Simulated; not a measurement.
# The substitutional impurity Mg_Th in ThCl4 (I4_1/amd) at charge −2, part 2 of 2

How does the lattice of ThCl4 (I4_1/amd) respond to Mg_Th at charge −2, and which states lie at the filling edge? The model is a cell of 80 host atoms with 1 Th taken out and 1 Mg put in.

Plane-wave PAW DFT, PBEsol; relaxation and single points of a defect supercell at fixed charge in a uniform background.

So far: Starting point; Relaxing the atoms, PBEsol.

### 3. Single point

Level of this step: plane-wave PAW DFT, PBEsol; single point of a supercell at fixed charge in a uniform background; PAW set soft_1.

The relaxed structure is kept and the sampling changed to a 2×2×2 shifted mesh. This run also reports how far each state near the gap is spread.

The sampling is now a 2×2×2 shifted mesh.

The input, qm2.semi/input.yaml:

```yaml
crystal:
  checkpoint: "../qm2.relax.run"
  host: checkpoint
total_charge: -2
basis:
  ecutwfc: 420
  xc_grid: 2
hamiltonian:
  xc: pbesol
  pseudopotentials: { kind: paw, paw: { folder: soft_1 }, xc_functional: pbe }
kpoints:
  mp_grid: { grid: [2, 2, 2], shift: [0.5, 0.5, 0.5] }
scf:
  occupations: { method: fermi_dirac, width: 0.01 }
  max_iter: 60
output:
  forces: true
  charged_corrections:
    epsilon: [4.05, 4.05, 3.65]
    static_epsilon: [11.69, 11.69, 6.61]
    defect_position: [0.5, 0.5, 0.5]
  eigenvalues: true
  eigenstates: { localisation: true }
  populations: true
checkpoint:
  read: "../qm2.relax.run"
  write: "../qm2.semi.run"
  compress: false
  write_wavefunctions: false
  write_every: 100000
```

Started as:

```console
dft run input.yaml --threads 8 --pin off --max-ram 17899MiB --backend cpu --events-out ev --progress --plain --runs-dir out
```

Numbers of over 12 decimals in the logs are rounded to 6 here.

Output:

```text
[...]
crystal.checkpoint: the structure is that of <dir>, a `relax` run, at its step 16: its result, under pbesol at a charge of -2 e; 80 atoms read, 0 with a starting moment; crystal.structure_sha256 for this input is
Th: projections on atomic orbitals take those of the free atom [Xe 4f14 5d10] 5f0 6s2 6p6 6d2 7s2, of charge +0.00 (hamiltonian.pseudopotentials.projection_atoms); [...]
[...]
Crystal: 80 atoms, lattice volume = 2140.224 Å³
Basis set: ecut = 420 eV, 41909 PW (Γ), exchange–correlation on 192×192×192 points (8 copies of the dense FFT grid, shifted against one another)
Bands: 400, of which v1, the nominal top of the filled ones, is band 320 counted from 1 (319 counted from 0)
Symmetry: 1 space group operations
[...]
k-points: 4 of 8 (time reversal used)
[...]
Stability of the state it starts from, as read at its close in the unpolarized treatment: not read negative (Ritz values of 1 − χ₀K, real part plus size of imaginary part, from 1.1 to 1.7, by its mixing steps under no symmetry)
[...]
iter 1 solved again at ethr=8.09e-7 eV; its pass at ethr=3.10e-3 eV (dr2=5.18e-3 eV) is discarded
[...]
SCF iter   5: F=-265886.095338 eV  HF=-265886.095338 eV  |F-HF|=2.43e-8  |Δ(HF+E_count)|=   5.36e-7  Δρ=1.01e-6  dr2=3.60e-8  ethr=1.56e-11  ⟨swp⟩=6.5  Hψ=5914  notcnv=0
SCF 1 converged in 5 iterations: F = -265886.095338 eV  dr2 = 3.60e-8
[...]
SCF converged after 5 iterations
Free energy (F): -265886.095338 eV
[...]
Internal energy: -265886.095338 eV  (E = F + TS)
E sigma→0 (E₀):  -265886.095338 eV
Fermi energy:    5.872383 eV
[...]
--- Forces (eV/Å), atoms counted from 1 ---
  atom   1  Th     0.00335563    -0.00450852    -0.00788948
  atom   2  Th     0.01010506    -0.00604650     0.00509788
  [... 6 atoms left out ...]
  atom   9  Cl     0.00143388     0.00477675    -0.00168933
  atom  10  Cl    -0.00303839    -0.00278920     0.00063756
  [... 3 atoms left out ...]
  atom  14  Cl     0.00993926     0.00065960     0.00206775
  [... 6 atoms left out ...]
  atom  21  Th    -0.00092056    -0.00718972    -0.00708700
  [... 26 atoms left out ...]
  atom  48  Cl     0.00033646     0.00009145     0.00420947
  [... 4 atoms left out ...]
  atom  53  Cl     0.00115160     0.00017278    -0.00399321
  [... 13 atoms left out ...]
  atom  67  Cl    -0.00289835     0.00522657     0.00042539
  [... 4 atoms left out ...]
  atom  72  Mg     0.00447768    -0.00469908     0.00488469
  [... 2 atoms left out ...]
  atom  75  Cl    -0.00617807    -0.00037700     0.00175268
  atom  76  Cl    -0.00041193     0.00061991     0.00234971
  [... 4 atoms left out ...]
  max |Σ_I F_I| component: 5.37e-6 eV/Å
[...]
F Makov-Payne    = n/a  (the rows are of the electrons' constant alone; dft place-levels tells what screens the charge)
[...]
--- Band table (eV) ---
[...]
[... further k-points left out ...]
--- Löwdin populations: 80 sites ---
  site symbol       q [e]
     0     Th     11.3033
     1     Th     11.2978
  [... 6 atoms left out ...]
     8     Cl      7.3642
     9     Cl      7.1985
  [... 3 atoms left out ...]
    13     Cl      7.1985
  [... 6 atoms left out ...]
    20     Th     11.2864
  [... 26 atoms left out ...]
    47     Cl      7.4165
  [... 4 atoms left out ...]
    52     Cl      7.3637
  [... 13 atoms left out ...]
    66     Cl      7.3205
  [... 4 atoms left out ...]
    71     Mg      8.4935
  [... 2 atoms left out ...]
    74     Cl      7.4155
    75     Cl      7.3204
  [... 4 atoms left out ...]
  spilling = 0.003328 (of n_electrons = 640.000000)
```

Wall time 78 s (8 threads of Intel Xeon Platinum 8559C (Emerald Rapids), shared host); peak memory 13 GiB.

Under PBEsol at a 2×2×2 shifted mesh the largest force component on this structure is 0.01 eV/Å.

From eigenstates.tsv, first k-point; energies on the run's zero. The participation number counts the atoms that a state is spread over, of 80; bands count from 0.

| spin | band | energy (eV) | occupation | participation | largest share on | share |
| --- | --- | --- | --- | --- | --- | --- |
| both | 314 | 3.730 | 2.00 | 29.6 | Cl40 | 0.08 |
| both | 315 | 3.822 | 2.00 | 8.0 | Cl9 | 0.19 |
| both | 316 | 3.886 | 2.00 | 14.9 | Cl53 | 0.14 |
| both | 317 | 3.922 | 2.00 | 7.7 | Cl9 | 0.22 |
| both | 318 | 4.087 | 2.00 | 9.1 | Cl14 | 0.17 |
| both | 319 | 4.094 | 2.00 | 6.2 | Cl10 | 0.24 |
| both | 320 | 7.647 | 0.00 | 7.6 | Th12 | 0.30 |
| both | 321 | 7.653 | 0.00 | 10.1 | Th12 | 0.20 |
| both | 322 | 7.663 | 0.00 | 7.8 | Th12 | 0.28 |
| both | 323 | 7.669 | 0.00 | 12.2 | Th61 | 0.14 |
| both | 324 | 7.677 | 0.00 | 9.3 | Th61 | 0.23 |

Under PBEsol at the first k-point of a 2×2×2 shifted mesh, the highest filled state is spread over 6 of 80 atoms, and the lowest empty one, 3.55 eV above it, is spread over 8 of 80 atoms.

Löwdin populations of the atoms near the centre, and their excess over far atoms of the same element, which can also hold differences between inequivalent host sites (the log counts sites from 0):

| atom | distance from the centre (Å) | electrons | excess |
| --- | --- | --- | --- |
| Mg72 | 0.64 | 8.493 | - |
| Cl9 | 2.46 | 7.364 | 0.194 |
| Cl53 | 2.47 | 7.364 | 0.194 |
| Cl75 | 2.53 | 7.415 | 0.246 |
| Cl48 | 2.53 | 7.417 | 0.247 |
| Cl67 | 3.14 | 7.320 | 0.151 |
| Cl76 | 3.14 | 7.320 | 0.150 |
| Cl14 | 3.30 | 7.198 | 0.029 |

### 4. A faulty input

The same state is set up once more, with less care.

The input, qm2.semi.try0/input.yaml:

```yaml
crystal:
  lattice:
    - [-8.44785251, 8.44785251, 7.49733036]
    - [8.44785251, -8.44785251, 7.49733036]
    - [8.44785251, 8.44785251, -7.49733036]
  atoms:
    - { symbol: Th, position: [0.375702, 0.131402, 0.256303] }
    - { symbol: Th, position: [0.000926, -0.001262, 0.000144] }
[... 6 atom lines left out ...]
    - { symbol: Cl, position: [0.333079, 0.477136, 0.355024] }
    - { symbol: Cl, position: [0.317135, 0.209475, 0.400113] }
[... 3 atom lines left out ...]
    - { symbol: Cl, position: [0.310185, 0.416973, 0.600018] }
[... 6 atom lines left out ...]
    - { symbol: Th, position: [0.378723, 0.621844, 0.256928] }
[... 9 atom lines left out ...]
    - { symbol: Th, position: [0.375658, 0.619244, 0.74382] }
[... 16 atom lines left out ...]
    - { symbol: Cl, position: [0.526025, 0.378522, 0.352212] }
[... 4 atom lines left out ...]
    - { symbol: Cl, position: [0.622471, 0.477996, 0.645501] }
[... 13 atom lines left out ...]
    - { symbol: Cl, position: [0.585587, 0.68189, 0.406983] }
[... 3 atom lines left out ...]
    - { symbol: Th, position: [0.86524, 0.621612, 0.743622] }
    - { symbol: Mg, position: [0.543176, 0.542766, 0.500229] }
[... 2 atom lines left out ...]
    - { symbol: Cl, position: [0.527298, 0.674001, 0.648489] }
    - { symbol: Cl, position: [0.775369, 0.678502, 0.593555] }
[... 3 atom lines left out ...]
    - { symbol: Cl, position: [0.836889, 0.746749, 0.906817] }
  host:
    repeats: [2, 2, 2]
    atoms:
      - { symbol: Th, position: [0.75, 0.25, 0.5] }
      - { symbol: Th, position: [0.0, 0.0, 0.0] }
      # ... 8 more atoms of the perfect host
total_charge: -2
basis:
  ecutwfc: 420
  xc_grid: 2
hamiltonian:
  xc: pbesol
  pseudopotentials: { kind: paw, paw: { folder: soft_1 }, xc_functional: pbe }
kpoints:
  mp_grid: { grid: [1, 1, 1], shift: [0.5, 0.5, 0.5] }
scf:
  occupations: { method: fermi_dirac, width: 0.01 }
  max_iter: 60
output:
  forces: true
  charged_corrections:
    epsilon: [4.05, 4.05, 3.65]
    static_epsilon: [11.69, 11.69, 6.61]
    defect_position: [0.5, 0.5, 0.5]
  eigenvalues: true
```

Output:

```text
[...]
Crystal: 80 atoms, lattice volume = 2140.224 Å³
Basis set: ecut = 420 eV, 41909 PW (Γ), exchange–correlation on 192×192×192 points (8 copies of the dense FFT grid, shifted against one another)
Bands: 400, of which v1, the nominal top of the filled ones, is band 320 counted from 1 (319 counted from 0)
Symmetry: 1 space group operations
[...]
k-points: 1
[...]
SCF iter   1: F=—  HF=-265937.498999 eV  |F-HF|=—  |Δ(HF+E_count)|=         —  Δρ=7.61e-2  dr2=4.11e2  ethr=3.10e-3  ⟨swp⟩=6.0  Hψ=1544  notcnv=0
[...]
SCF iter   6: F=—  HF=-265886.052389 eV  |F-HF|=—  |Δ(HF+E_count)|=   2.94e-2  Δρ=4.98e-4  dr2=8.37e-3  ethr=4.59e-5  ⟨swp⟩=8.0  Hψ=890  notcnv=0  defer=23
automatic band count: iteration 6 solves 371 bands in place of 400: the levels show a gap, and the empty bands left out lie too high to hold charge; the band table lists the bands solved (type scf.n_extra_bands for more)
SCF iter   7: F=—  HF=-265886.055391 eV  |F-HF|=—  |Δ(HF+E_count)|=   3.00e-3  Δρ=1.79e-4  dr2=1.15e-3  ethr=1.31e-6  ⟨swp⟩=8.0  Hψ=825  notcnv=0  defer=26
[...]
SCF iter  12: F=-265886.055122 eV  HF=-265886.055122 eV  |F-HF|=9.55e-9  |Δ(HF+E_count)|=   3.49e-8  Δρ=6.01e-7  dr2=2.11e-8  ethr=1.56e-11  ⟨swp⟩=20.0  Hψ=1956  notcnv=0
SCF 1 converged in 12 iterations: F = -265886.055122 eV  dr2 = 2.11e-8
[...]
SCF converged after 12 iterations
Free energy (F): -265886.055122 eV
[...]
Internal energy: -265886.055122 eV  (E = F + TS)
E sigma→0 (E₀):  -265886.055122 eV
Fermi energy:    5.863947 eV
[...]
--- Forces (eV/Å), atoms counted from 1 ---
  atom   1  Th     0.00211311    -0.00450869    -0.00738890
  atom   2  Th     0.01040995    -0.00588766     0.00484360
  [... 6 atoms left out ...]
  atom   9  Cl     0.00123733     0.00948177    -0.00518431
  atom  10  Cl    -0.00520284    -0.00284938    -0.00613148
  [... 3 atoms left out ...]
  atom  14  Cl     0.01214949     0.00072499    -0.00463979
  [... 6 atoms left out ...]
  atom  21  Th    -0.00092953    -0.00735769    -0.01024314
  [... 26 atoms left out ...]
  atom  48  Cl     0.00706801     0.00004100     0.00791058
  [... 4 atoms left out ...]
  atom  53  Cl     0.00142711    -0.00457252    -0.00727488
  [... 13 atoms left out ...]
  atom  67  Cl    -0.00285413    -0.00025676     0.00723169
  [... 4 atoms left out ...]
  atom  72  Mg     0.00449033    -0.00468929     0.00422987
  [... 2 atoms left out ...]
  atom  75  Cl    -0.01294894    -0.00011882     0.00524005
  atom  76  Cl    -0.00046372     0.00607724     0.00911455
  [... 4 atoms left out ...]
  max |Σ_I F_I| component: 5.38e-5 eV/Å
[...]
--- Band table (eV) ---
[...]
```

It took 16 s on 8 threads; peak memory 4.4 GiB.

The setting was moved on purpose (one k-point for a small cell), yet the run converged, and its energy lies within 1 meV an atom of the base run's, at the same geometry.

What was changed: kpoints.mp_grid.grid = [1, 1, 1] (was [2, 2, 2]).

Its energy stands 0.040 eV above that of the sound run.

From the caveats of place-levels on the PBEsol run of this state at a 2×2×2 shifted mesh, each cut to its opening words:

- charge −2: how wide its charge is, is not read beside other atoms or cores, and a band state would take no correction
- charge −2: its displacements don't fall off away from the defect: farther atoms stand 0.026 Å off the host's places

### 5. What came out

```json
{
 "charge": "−2",
 "total moment": "none, the run has no spin polarisation",
 "energy gained in the first finished relaxation of this state as set up": "1.76 eV, from the randomly displaced start",
 "largest displacement from the ideal sites": "0.64 Å",
 "neighbours of Mg72": "Cl 2.51, Cl 2.51, Cl 2.61, Cl 2.61, Cl 2.63, Cl 2.64 Å",
 "correction by place-levels, image charge and alignment (PBEsol)": "1.02 eV",
 "move of Mg72 off its site": "0.64 Å",
 "highest filled state at the first k-point": "spread over 6 of 80 atoms",
 "lowest empty state at the first k-point": "3.55 eV above it, spread over 8 of 80 atoms"
}
```

What this shows: At charge −2 the cell relaxes by 1.76 eV from its start (a figure that depends in part on that start) in its first finished relaxation; after the last one (PBEsol) atoms stand up to 0.64 Å from the ideal sites; at the first k-point the highest filled state is spread over 6 of 80 atoms and the lowest empty one lies 3.55 eV above it. place-levels (PBEsol) holds charge −2 at 0 μB, and puts (−1/−2) at 0.66 eV above the valence top, with a gap of 3.73 eV. The energy fell by 1.756 eV from the randomly displaced start; against the sites as typed, Mg72 ends farthest off, by 0.64 Å, once the mean shift is taken out. Mg72 ends 0.64 Å from where it was put, so the defect's name tells the start alone. What this leaves open: PBEsol makes the gap too small and tends to spread out bound carriers; spin–orbit coupling, which can matter with heavy atoms, is left out.

[Logs are printed without paths, hosts, clocks, repeated set-up lines and the standing remarks that a program may print on its own settings, such as how far it seeks lower states.]

[Hosts, paths, dates, database ids (printed as entryN), source tags and the programs' standing remarks are cut or masked in the printed files.]

[A defect's name tells the site on which it was built; relaxed atoms can leave that site.]

[For some hosts the program warned that the k-mesh of the response run may be too coarse for force constants and the static dielectric constant; such warnings are not shown here.]
